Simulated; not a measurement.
**V_K-H (0) in a 54-atom cell of K2TiF6 (P-3m1)**

How does the lattice of K2TiF6 (P-3m1) respond to V_K-H at charge 0, and which states lie at the filling edge? The model is a cell of 54 host atoms with 1 K taken out and 1 H put in.

Main program and level: unnamed code; plane-wave PAW DFT, r2SCAN; relaxation and single points of a defect supercell.

### 1. The starting structure

The cell holds 54 atoms: 11 K, 6 Ti, 36 F and 1 H. Its edges and angles: a = 9.876 Å, b = 9.876 Å, c = 9.207 Å, α = 90.0°, β = 90.0°, γ = 120.0°. It derives from K2TiF6 (space group P-3m1). Nearest the centre at fractional (0.667, 0.667, 0.650): H54 at 1.78 Å, F41 at 2.79 Å, F44 at 2.79 Å, F37 at 2.79 Å, F47 at 2.87 Å, F49 at 2.87 Å, F51 at 2.87 Å, F50 at 2.87 Å.

The host's dielectric constants go in as inputs: (2.35, 2.35, 2.30) for the electrons alone, (9.48, 9.48, 10.72) with the ions, from a response run on this crystal (DFPT, PBEsol) at that run's own cell.

The cell's shortest repeat is 9.2 Å.

### 2. Relaxation, r2SCAN

Each atom starts 0.05 Å or so off its site in a random direction: a symmetric start keeps its symmetry, and would miss off-centre moves and Jahn–Teller distortions. Forces are taken at the zone centre alone.

Contents of q0.relax_smeared/input.yaml:

```yaml
crystal:
  lattice:
    - [8.55307385, 4.93811949, 0.0]
    - [-8.55307385, 4.93811949, 0.0]
    - [0.0, 0.0, 9.20712616]
  atoms:
    - { symbol: K, position: [0.0, 0.66666667, 0.35015226] }
    - { symbol: K, position: [0.33333333, 0.33333333, 0.35015226] }
    - { symbol: K, position: [0.66666667, 0.0, 0.35015226] }
    - { symbol: K, position: [0.0, 0.33333333, 0.14984774] }
    - { symbol: K, position: [0.33333333, 0.0, 0.14984774] }
    - { symbol: K, position: [0.66666667, 0.66666667, 0.14984774] }
    - { symbol: Ti, position: [0.0, 0.0, 0.0] }
    - { symbol: Ti, position: [0.33333333, 0.66666667, 0.0] }
    - { symbol: Ti, position: [0.66666667, 0.33333333, 0.0] }
    - { symbol: F, position: [0.15764019, 0.0, 0.38670694] }
    - { symbol: F, position: [0.49097353, 0.66666667, 0.38670694] }
    - { symbol: F, position: [0.82430686, 0.33333333, 0.38670694] }
    - { symbol: F, position: [0.0, 0.15764019, 0.38670694] }
    - { symbol: F, position: [0.33333333, 0.82430686, 0.38670694] }
    - { symbol: F, position: [0.66666667, 0.49097353, 0.38670694] }
    - { symbol: F, position: [0.17569314, 0.50902647, 0.38670694] }
    - { symbol: F, position: [0.50902647, 0.17569314, 0.38670694] }
    - { symbol: F, position: [0.84235981, 0.84235981, 0.38670694] }
    - { symbol: F, position: [0.15764019, 0.15764019, 0.11329306] }
    - { symbol: F, position: [0.49097353, 0.82430686, 0.11329306] }
    - { symbol: F, position: [0.82430686, 0.49097353, 0.11329306] }
    - { symbol: F, position: [0.17569314, 0.66666667, 0.11329306] }
    - { symbol: F, position: [0.50902647, 0.33333333, 0.11329306] }
    - { symbol: F, position: [0.84235981, 0.0, 0.11329306] }
    - { symbol: F, position: [0.0, 0.84235981, 0.11329306] }
    - { symbol: F, position: [0.33333333, 0.50902647, 0.11329306] }
    - { symbol: F, position: [0.66666667, 0.17569314, 0.11329306] }
    - { symbol: K, position: [0.0, 0.66666667, 0.85015226] }
    - { symbol: K, position: [0.33333333, 0.33333333, 0.85015226] }
    - { symbol: K, position: [0.66666667, 0.0, 0.85015226] }
    - { symbol: K, position: [0.0, 0.33333333, 0.64984774] }
    - { symbol: K, position: [0.33333333, 0.0, 0.64984774] }
    - { symbol: Ti, position: [0.0, 0.0, 0.5] }
    - { symbol: Ti, position: [0.33333333, 0.66666667, 0.5] }
    - { symbol: Ti, position: [0.66666667, 0.33333333, 0.5] }
    - { symbol: F, position: [0.15764019, 0.0, 0.88670694] }
    - { symbol: F, position: [0.49097353, 0.66666667, 0.88670694] }
    - { symbol: F, position: [0.82430686, 0.33333333, 0.88670694] }
    - { symbol: F, position: [0.0, 0.15764019, 0.88670694] }
    - { symbol: F, position: [0.33333333, 0.82430686, 0.88670694] }
    - { symbol: F, position: [0.66666667, 0.49097353, 0.88670694] }
    - { symbol: F, position: [0.17569314, 0.50902647, 0.88670694] }
    - { symbol: F, position: [0.50902647, 0.17569314, 0.88670694] }
    - { symbol: F, position: [0.84235981, 0.84235981, 0.88670694] }
    - { symbol: F, position: [0.15764019, 0.15764019, 0.61329306] }
    - { symbol: F, position: [0.49097353, 0.82430686, 0.61329306] }
    - { symbol: F, position: [0.82430686, 0.49097353, 0.61329306] }
    - { symbol: F, position: [0.17569314, 0.66666667, 0.61329306] }
    - { symbol: F, position: [0.50902647, 0.33333333, 0.61329306] }
    - { symbol: F, position: [0.84235981, 0.0, 0.61329306] }
    - { symbol: F, position: [0.0, 0.84235981, 0.61329306] }
    - { symbol: F, position: [0.33333333, 0.50902647, 0.61329306] }
    - { symbol: F, position: [0.66666667, 0.17569314, 0.61329306] }
    - { symbol: H, position: [0.666667, 0.555108, 0.801016] }
  host:
    repeats: [1, 1, 2]
    atoms:
      - { symbol: K, position: [0.0, 0.66666667, 0.70030452] }
      - { symbol: K, position: [0.33333333, 0.33333333, 0.70030452] }
      # ... 25 more atoms of the perfect host
basis:
  ecutwfc: 500
  xc_grid: 2
hamiltonian:
  xc: r2scan
  pseudopotentials: { kind: paw, paw: { folder: soft_1 } }
kpoints:
  mp_grid: { grid: [1, 1, 1] }
scf:
  occupations: { method: fermi_dirac, width: 0.01 }
  max_iter: 60
output:
  forces: true
  charged_corrections:
    epsilon: [2.35, 2.35, 2.3]
    static_epsilon: [9.48, 9.48, 10.72]
    defect_position: [0.666667, 0.666667, 0.649848]
relax:
  f_tol: 0.01
  max_steps: 80
  random_displacement: { amplitude: 0.05, seed: 3627 }
checkpoint:
  write: "../q0.relax_smeared.run"
  compress: false
  write_wavefunctions: true
  write_every: 100000
```

Launch:

```sh
dft run input.yaml --threads 4 --pin off --max-ram 11304MiB --backend cpu --events-out ev --progress --plain --runs-dir out
```

Numbers of over 12 decimals in the logs are rounded to 6 here.

The program printed:

```text
[... repeated set-up lines and file paths are left out, and long positions are rounded to six places ...]
Engine: dft, aarch64-unknown-linux-gnu
Pseudopotentials: kind: paw
Pseudopotential: K, paw, valence charge 9, recommended cutoff 500 eV (meta_gga), soft_1/K.paw
Pseudopotential: Ti, paw, valence charge 12, recommended cutoff 500 eV (meta_gga), soft_1/Ti.paw
Pseudopotential: F, paw, valence charge 7, recommended cutoff 500 eV (meta_gga), soft_1/F.paw
Pseudopotential: H, paw, valence charge 1, recommended cutoff 500 eV (meta_gga), soft_1/H.paw
Functional definition: r2SCAN
  parameter k0 = 0.174
  parameter k1 = 0.065
  parameter a1 = 4.9479
  exchange = r2scan_x(k0 = k0, k1 = k1, a1 = a1)
  correlation = r2scan_c
Crystal: 54 atoms, lattice volume = 777.746 Å³
Basis set: ecut = 500 eV, 19761 PW (Γ), exchange–correlation on 150×150×144 points (8 copies of the dense FFT grid, shifted against one another)
Bands: 266, of which v1, the nominal top of the filled ones, is band 212 counted from 1 (211 counted from 0)
Symmetry: 1 space group operations
k-points: 1
Non-local potential: K, projectors of the file, l = 0: 3, l = 1: 2, l = 2: 2
Non-local potential: Ti, projectors of the file, l = 0: 3, l = 1: 2, l = 2: 3, l = 3: 1
Non-local potential: F, projectors of the file, l = 0: 2, l = 1: 2, l = 2: 1
Non-local potential: H, projectors of the file, l = 0: 2, l = 1: 1
PAW form: soft (Blöchl's): semilocal exchange-correlation on the pseudo side does not see the compensation charge
PAW frozen core: K, regenerated for the run's functional (the file was generated under x = pbe(κ = 0.804, μ = 0.219515), c = pbe(β = 0.066725))
PAW frozen core: Ti, regenerated for the run's functional (the file was generated under x = pbe(κ = 0.804, μ = 0.219515), c = pbe(β = 0.066725))
PAW frozen core: F, regenerated for the run's functional (the file was generated under x = pbe(κ = 0.804, μ = 0.219515), c = pbe(β = 0.066725))
PAW one-centre angular grid: K, 302 points (default); XC on 160 Gauss nodes
PAW one-centre angular grid: Ti, 590 points (default); XC on 160 Gauss nodes
PAW one-centre angular grid: F, 302 points (default); XC on 160 Gauss nodes
PAW one-centre angular grid: H, 302 points (default); XC on 160 Gauss nodes
Initial density: superposition of atomic densities (chi_scale 0.1, normalization cell, long waves kept (reshape's long-wave potential 0.41 eV rms))
Initial wavefunctions: pseudopotential atomic-orbital guess
Functional: x = r2scan, c = r2scan; τ floored in thin density (d = 2e-4 eV/Å³)
SCF iter   1: F=—  HF=-61269.468862 eV  |F-HF|=—  |Δ(HF+E_count)|=         —  Δρ=1.11e-1  dr2=1.07e2  dr2_τ=2.22e0  ethr=3.10e-3  ⟨swp⟩=5.0  Hψ=924  notcnv=0  defer=23
preconditioner: auto → Resta (q_TF=auto, 2.466 Å⁻¹)  ε∞=4.0  [insulator: Δε(μ)=2.234 eV  Ē_g=14.447 eV  σ=0.010 eV  W_gap=1.00  n_scr=198 (ndim 8)  ℏωp=25.1 eV  f_vac=0.021  D(μ)=0.00/eV (n_scr^D=0)  ε∞_Penn≈4.0]
SCF iter   2: F=—  HF=-61249.802520 eV  |F-HF|=—  |Δ(HF+E_count)|=    1.97e1  Δρ=5.68e-2  dr2=3.10e1  dr2_τ=2.67e0  ethr=3.10e-3  ⟨swp⟩=4.0  Hψ=529  notcnv=0  defer=49
SCF iter   3: F=—  HF=-61243.862418 eV  |F-HF|=—  |Δ(HF+E_count)|=    5.94e0  Δρ=2.13e-2  dr2=7.87e0  dr2_τ=1.49e-1  ethr=3.10e-3  ⟨swp⟩=3.0  Hψ=470  notcnv=0  defer=49
SCF iter   4: F=—  HF=-61241.395537 eV  |F-HF|=—  |Δ(HF+E_count)|=    2.47e0  Δρ=1.22e-2  dr2=1.57e0  dr2_τ=8.25e-2  ethr=1.86e-3  ⟨swp⟩=3.0  Hψ=509  notcnv=0  defer=45
SCF iter   5: F=—  HF=-61241.166164 eV  |F-HF|=—  |Δ(HF+E_count)|=   2.29e-1  Δρ=6.30e-3  dr2=2.65e-1  dr2_τ=2.02e-2  ethr=3.70e-4  ⟨swp⟩=3.0  Hψ=534  notcnv=0  defer=45
SCF iter   6: F=—  HF=-61241.133092 eV  |F-HF|=—  |Δ(HF+E_count)|=   3.31e-2  Δρ=3.30e-3  dr2=8.74e-2  dr2_τ=6.06e-3  ethr=6.26e-5  ⟨swp⟩=3.0  Hψ=642  notcnv=0  defer=45
SCF iter   7: F=—  HF=-61241.122574 eV  |F-HF|=—  |Δ(HF+E_count)|=   1.05e-2  Δρ=1.24e-3  dr2=1.28e-2  dr2_τ=9.23e-4  ethr=2.06e-5  ⟨swp⟩=3.0  Hψ=448  notcnv=0  defer=45
SCF iter   8: F=—  HF=-61241.124815 eV  |F-HF|=—  |Δ(HF+E_count)|=   2.24e-3  Δρ=5.54e-4  dr2=3.01e-3  dr2_τ=1.62e-4  ethr=3.01e-6  ⟨swp⟩=3.0  Hψ=444  notcnv=0  defer=45
SCF iter   9: F=—  HF=-61241.125192 eV  |F-HF|=—  |Δ(HF+E_count)|=   3.77e-4  Δρ=3.05e-4  dr2=6.76e-4  dr2_τ=3.98e-5  ethr=7.10e-7  ⟨swp⟩=2.0  Hψ=433  notcnv=0  defer=45
SCF iter  10: F=—  HF=-61241.127097 eV  |F-HF|=—  |Δ(HF+E_count)|=   1.90e-3  Δρ=1.19e-4  dr2=1.30e-4  dr2_τ=8.18e-6  ethr=1.59e-7  ⟨swp⟩=3.0  Hψ=441  notcnv=0  defer=45
SCF iter  11: F=—  HF=-61241.127160 eV  |F-HF|=—  |Δ(HF+E_count)|=   6.26e-5  Δρ=5.78e-5  dr2=2.54e-5  dr2_τ=1.82e-6  ethr=3.06e-8  ⟨swp⟩=2.0  Hψ=440  notcnv=0  defer=45
SCF iter  12: F=—  HF=-61241.127180 eV  |F-HF|=—  |Δ(HF+E_count)|=   2.00e-5  Δρ=2.73e-5  dr2=5.51e-6  dr2_τ=4.47e-7  ethr=5.98e-9  ⟨swp⟩=2.0  Hψ=405  notcnv=0  defer=45
SCF iter  13: F=-61241.127187 eV  HF=-61241.127187 eV  |F-HF|=6.29e-7  |Δ(HF+E_count)|=   7.06e-6  Δρ=9.44e-6  dr2=6.87e-7  dr2_τ=4.10e-8  ethr=5.90e-10  ⟨swp⟩=4.0  Hψ=832  notcnv=0
SCF 1 converged in 13 iterations: F = -61241.127187 eV  dr2 = 6.87e-7
  greatest PAW one-centre occupation: 1.000 electrons in one spin orbital (limit 2), on the Ti atom at site 6 (counted from 0), in its partial waves of l = 1
relax step   1: F+E_penalty+E_count = -61241.12718731 eV  Δ(F+E_penalty+E_count) = +0.000e0 eV  max|allowed force component| = 2.984e0 eV/Å  Δτ_max = 0.0000 Å  (13 SCF iters, dr2 threshold 2.50e-6 eV, accepted)
[... the SCF cycles and remarks between the steps are left out from here to the last step ...]
relax step   2: F+E_penalty+E_count = -61242.19652751 eV  Δ(F+E_penalty+E_count) = -1.069e0 eV  max|allowed force component| = 1.839e0 eV/Å  Δτ_max = 0.1950 Å  (7 SCF iters, dr2 threshold 1.00e-4 eV, accepted)
relax step   3: F+E_penalty+E_count = -61242.55938181 eV  Δ(F+E_penalty+E_count) = -3.629e-1 eV  max|allowed force component| = 8.485e-1 eV/Å  Δτ_max = 0.1432 Å  (7 SCF iters, dr2 threshold 1.00e-4 eV, accepted)
relax step   4: F+E_penalty+E_count = -61242.63991675 eV  Δ(F+E_penalty+E_count) = -8.053e-2 eV  max|allowed force component| = 1.982e0 eV/Å  Δτ_max = 0.1594 Å  (7 SCF iters, dr2 threshold 1.00e-4 eV, accepted)
relax step   5: F+E_penalty+E_count = -61242.77486452 eV  Δ(F+E_penalty+E_count) = -1.349e-1 eV  max|allowed force component| = 1.024e0 eV/Å  Δτ_max = 0.1991 Å  (7 SCF iters, dr2 threshold 1.00e-4 eV, accepted)
relax step   6: F+E_penalty+E_count = -61242.86909305 eV  Δ(F+E_penalty+E_count) = -9.423e-2 eV  max|allowed force component| = 3.163e-1 eV/Å  Δτ_max = 0.1953 Å  (6 SCF iters, dr2 threshold 1.00e-4 eV, accepted)
relax step   7: F+E_penalty+E_count = -61242.93812329 eV  Δ(F+E_penalty+E_count) = -6.903e-2 eV  max|allowed force component| = 4.213e-1 eV/Å  Δτ_max = 0.1986 Å  (7 SCF iters, dr2 threshold 9.53e-6 eV, accepted)
relax step   8: F+E_penalty+E_count = -61242.98031515 eV  Δ(F+E_penalty+E_count) = -4.219e-2 eV  max|allowed force component| = 2.194e-1 eV/Å  Δτ_max = 0.1944 Å  (7 SCF iters, dr2 threshold 1.69e-5 eV, accepted)
relax step   9: F+E_penalty+E_count = -61243.01649222 eV  Δ(F+E_penalty+E_count) = -3.618e-2 eV  max|allowed force component| = 3.010e-1 eV/Å  Δτ_max = 0.2000 Å  (8 SCF iters, dr2 threshold 1.31e-5 eV, accepted)
relax step  10: F+E_penalty+E_count = -61243.11028991 eV  Δ(F+E_penalty+E_count) = -9.380e-2 eV  max|allowed force component| = 3.007e-1 eV/Å  Δτ_max = 0.1940 Å  (7 SCF iters, dr2 threshold 2.46e-5 eV, accepted)
relax step  11: F+E_penalty+E_count = -61243.13856292 eV  Δ(F+E_penalty+E_count) = -2.827e-2 eV  max|allowed force component| = 6.723e-1 eV/Å  Δτ_max = 0.1757 Å  (7 SCF iters, dr2 threshold 9.02e-5 eV, accepted)
relax step  12: F+E_penalty+E_count = -61243.18453728 eV  Δ(F+E_penalty+E_count) = -4.597e-2 eV  max|allowed force component| = 2.643e-1 eV/Å  Δτ_max = 0.0920 Å  (7 SCF iters, dr2 threshold 1.00e-4 eV, accepted)
relax step  13: F+E_penalty+E_count = -61243.19377139 eV  Δ(F+E_penalty+E_count) = -9.234e-3 eV  max|allowed force component| = 1.055e-1 eV/Å  Δτ_max = 0.0657 Å  (7 SCF iters, dr2 threshold 1.08e-5 eV, accepted)
relax step  14: F+E_penalty+E_count = -61243.19685117 eV  Δ(F+E_penalty+E_count) = -3.080e-3 eV  max|allowed force component| = 4.382e-2 eV/Å  Δτ_max = 0.0290 Å  (7 SCF iters, dr2 threshold 1.72e-6 eV, accepted)
relax step  15: F+E_penalty+E_count = -61243.19733801 eV  Δ(F+E_penalty+E_count) = -4.868e-4 eV  max|allowed force component| = 9.689e-3 eV/Å  Δτ_max = 0.0129 Å  (7 SCF iters, dr2 threshold 3.06e-7 eV, accepted)
iter 1 solved again at ethr=3.64e-11 eV; its pass at ethr=3.10e-3 eV (dr2=1.55e-7 eV) is discarded
SCF iter   1: F=—  HF=-61243.197338 eV  |F-HF|=—  |Δ(HF+E_count)|=         —  Δρ=4.97e-6  dr2=1.55e-7  dr2_τ=1.40e-8  ethr=3.64e-11  ⟨swp⟩=1.0  Hψ=738  notcnv=0  defer=48
SCF iter   2: F=-61243.197338 eV  HF=-61243.197338 eV  |F-HF|=4.75e-9  |Δ(HF+E_count)|=   1.48e-8  Δρ=2.76e-6  dr2=6.53e-8  dr2_τ=4.90e-9  ethr=2.36e-11  ⟨swp⟩=2.0  Hψ=800  notcnv=0
SCF 16 converged in 2 iterations: F = -61243.197338 eV  dr2 = 6.53e-8
relax step  16: F+E_penalty+E_count = -61243.19733804 eV  Δ(F+E_penalty+E_count) = -2.572e-8 eV  max|allowed force component| = 9.656e-3 eV/Å  Δτ_max = 0.0000 Å  (2 SCF iters, accepted)
NSCF: frozen V_eff on 1 k-points
the band table was solved once a step of the walk had ended and its energy, with any forces and stress, was formed, with the checks that follow a solve (1016 applications of the Hamiltonian). They found nothing against the state; [...]
iter 1 solved again at ethr=1.54e-11 eV; its pass at ethr=3.10e-3 eV (dr2=6.54e-8 eV) is discarded
SCF iter   1: F=—  HF=-61243.197338 eV  |F-HF|=—  |Δ(HF+E_count)|=         —  Δρ=2.76e-6  dr2=6.53e-8  dr2_τ=4.90e-9  ethr=1.54e-11  ⟨swp⟩=1.0  Hψ=738  notcnv=0
SCF iter   2: F=-61243.197338 eV  HF=-61243.197338 eV  |F-HF|=3.59e-9  |Δ(HF+E_count)|=   6.72e-9  Δρ=1.67e-6  dr2=3.15e-8  dr2_τ=1.60e-9  ethr=1.54e-11  ⟨swp⟩=3.0  Hψ=573  notcnv=0
SCF 17 converged in 2 iterations: F = -61243.197338 eV  dr2 = 3.15e-8
NSCF: frozen V_eff on 1 k-points
the band table was solved once a step of the walk had ended and its energy, with any forces and stress, was formed, with the checks that follow a solve (818 applications of the Hamiltonian). They found nothing against the state; [...]
SCF converged after 2 iterations
Free energy (F): -61243.197338 eV
Harris-Foulkes:  -61243.197338 eV  (|F-HF|=3.59e-9)
Internal energy: -61243.197338 eV  (E = F + TS)
E sigma→0 (E₀):  -61243.197338 eV
Fermi energy:    3.439749 eV
--- Per-component energies (eV) ---
  E_band       = -4491.042509
  E_kinetic    = 11652.659188
  E_local      = -37676.467879  (includes V_loc(G=0)·N_el)
  E_nonlocal   = 3584.164782
  E_hartree    = 14314.420465
  E_xc         = -4925.612102
  E_vxc        = -7099.796259  (∫ρ·V_xc dr)
  E_paw        = -22418.223819  (= ΣΔE_a)
  E_vpaw       = -4069.665717  (= ΣTr[D̂ρ^β])
  E_aug_tail   = 0.010003  (compensation charges beyond the density's cutoff)
  E_vtau       = 489.213494  (kinetic-family band-sum trace: ∫τ·v_τ [+ j·A + Jᵃ·Aᵃ] dr)
  E_ewald      = -25769.339098
  E_core_change = -4.808877  (= ΣΔE_core)
  E_smearing   = -0.000000  (= −TS)
  E_closure    = 0.000000  (closes the sum)
  Σ components = -61243.197338   (vs F -61243.197338, Δ=0.00e0)
--- Forces (eV/Å), atoms counted from 1 ---
  atom   1  K     -0.00075648    -0.00652536     0.00282057
  atom   2  K      0.00215732     0.00050213     0.00056777
  [... 34 atoms left out ...]
  atom  37  F     -0.00150068    -0.00020392     0.00028101
  [... 3 atoms left out ...]
  atom  41  F     -0.00153071     0.00061977     0.00526409
  [... 2 atoms left out ...]
  atom  44  F      0.00086421     0.00031921     0.00151135
  [... 1 atom left out ...]
  atom  46  F      0.00034536    -0.00099874     0.00014282
  atom  47  F      0.00327320     0.00631378     0.00058431
  [... 1 atom left out ...]
  atom  49  F     -0.00108999    -0.00197335     0.00026863
  atom  50  F      0.00021303     0.00030526    -0.00079865
  atom  51  F     -0.00216806     0.00247520    -0.00091964
  atom  52  F     -0.00130671     0.00098539    -0.00025078
  [... 1 atom left out ...]
  atom  54  H      0.00127988     0.00632516    -0.00635716
  max |Σ_I F_I| component: 2.44e-3 eV/Å
--- Band table (eV) ---
  k-point 0: bands = ["-56.9367", "-56.8201", "-56.3984", "-56.3822", [... 258 left out ...] "13.3354", "13.3699", "13.4269", "13.4865"]
--- Relaxed structure (16 steps of the walk, 16 accepted, 0 SCFs on fresh bases) ---
  F+E_penalty+E_count = -61243.19733804 eV   max|allowed force component| = 9.656e-3 eV/Å
  atoms:
    - { symbol: K, position: [0.002218, 0.676223, 0.354860] }
    - { symbol: K, position: [0.323535, 0.337670, 0.357508] }
    [... 34 atoms left out ...]
    - { symbol: F, position: [0.488298, 0.662617, 0.899470] }
    [... 3 atoms left out ...]
    - { symbol: F, position: [0.670576, 0.479233, 0.849742] }
    [... 2 atoms left out ...]
    - { symbol: F, position: [0.849290, 0.844211, 0.897367] }
    [... 1 atom left out ...]
    - { symbol: F, position: [0.479244, 0.828163, 0.615132] }
    - { symbol: F, position: [0.790116, 0.486071, 0.636156] }
    [... 1 atom left out ...]
    - { symbol: F, position: [0.489396, 0.311444, 0.601069] }
    - { symbol: F, position: [0.842815, 0.006995, 0.612170] }
    - { symbol: F, position: [0.007867, 0.847473, 0.615007] }
    - { symbol: F, position: [0.319511, 0.504741, 0.613926] }
    [... 1 atom left out ...]
    - { symbol: H, position: [0.722002, 0.481009, 0.743484] }
```

The job ended after 2.9 min (4 threads of Arm Neoverse V1, shared host; peak memory 1.3 GiB).

The steps of the relaxation:

```
step  energy less that of the first step (eV)  largest force component (eV/Å)
   1                                   0.0000                          2.9842
   2                                  -1.0693                          1.8391
   3                                  -1.4322                          0.8485
   4                                  -1.5127                          1.9824
   5                                  -1.6477                          1.0245
   6                                  -1.7419                          0.3163
   7                                  -1.8109                          0.4213
   8                                  -1.8531                          0.2194
   9                                  -1.8893                          0.3010
  10                                  -1.9831                          0.3007
  11                                  -2.0114                          0.6723
  12                                  -2.0574                          0.2643
  13                                  -2.0666                          0.1055
  14                                  -2.0697                          0.0438
  15                                  -2.0702                          0.0097
  16                                  -2.0702                          0.0097
```

The atoms that moved most (Å, from the sites as typed, ahead of the random displacement, the mean shift of all atoms taken out):

```
atom      dx      dy      dz  length
 H54   1.108  -0.089  -0.530   1.231
 F47  -0.250  -0.189   0.210   0.377
 F41   0.135  -0.035  -0.340   0.368
 K30   0.223  -0.137  -0.132   0.294
 F23  -0.066   0.113  -0.214   0.251
 F12  -0.116   0.168   0.124   0.239
 F49   0.020  -0.201  -0.113   0.231
 F21  -0.101   0.040  -0.152   0.187
```

The largest force component ends at 0.0097 eV/Å, within the tolerance of 0.01 eV/Å. The energy fell by 2.07 eV, counted from the randomly displaced start.

Neighbours of the ideal centre at the end:

```
atom  distance (Å)
 H54         2.325
 F47         2.619
 F41         2.624
 F37         2.884
 F44         2.891
 F50         2.932
 F51         2.938
 F52         2.990
 F46         3.004
 F18         3.037
 F11         3.043
```

Neighbours of the added atoms: H54: F41 1.10, F47 1.18, F49 2.44 Å.

Among the atoms that came to bonding distance: F47–H54 1.18 Å (from 2.61).

(Continued in part 2 of 2.)

[Logs are printed without paths, hosts, clocks, repeated set-up lines and the standing remarks that a program may print on its own settings, such as how far it seeks lower states.]

[Hosts, paths, dates, database ids (printed as entryN), source tags and the programs' standing remarks are cut or masked in the printed files.]

[A defect's name tells the site on which it was built; relaxed atoms can leave that site.]

[For some hosts the program warned that the k-mesh of the response run may be too coarse for force constants and the static dielectric constant; such warnings are not shown here.]
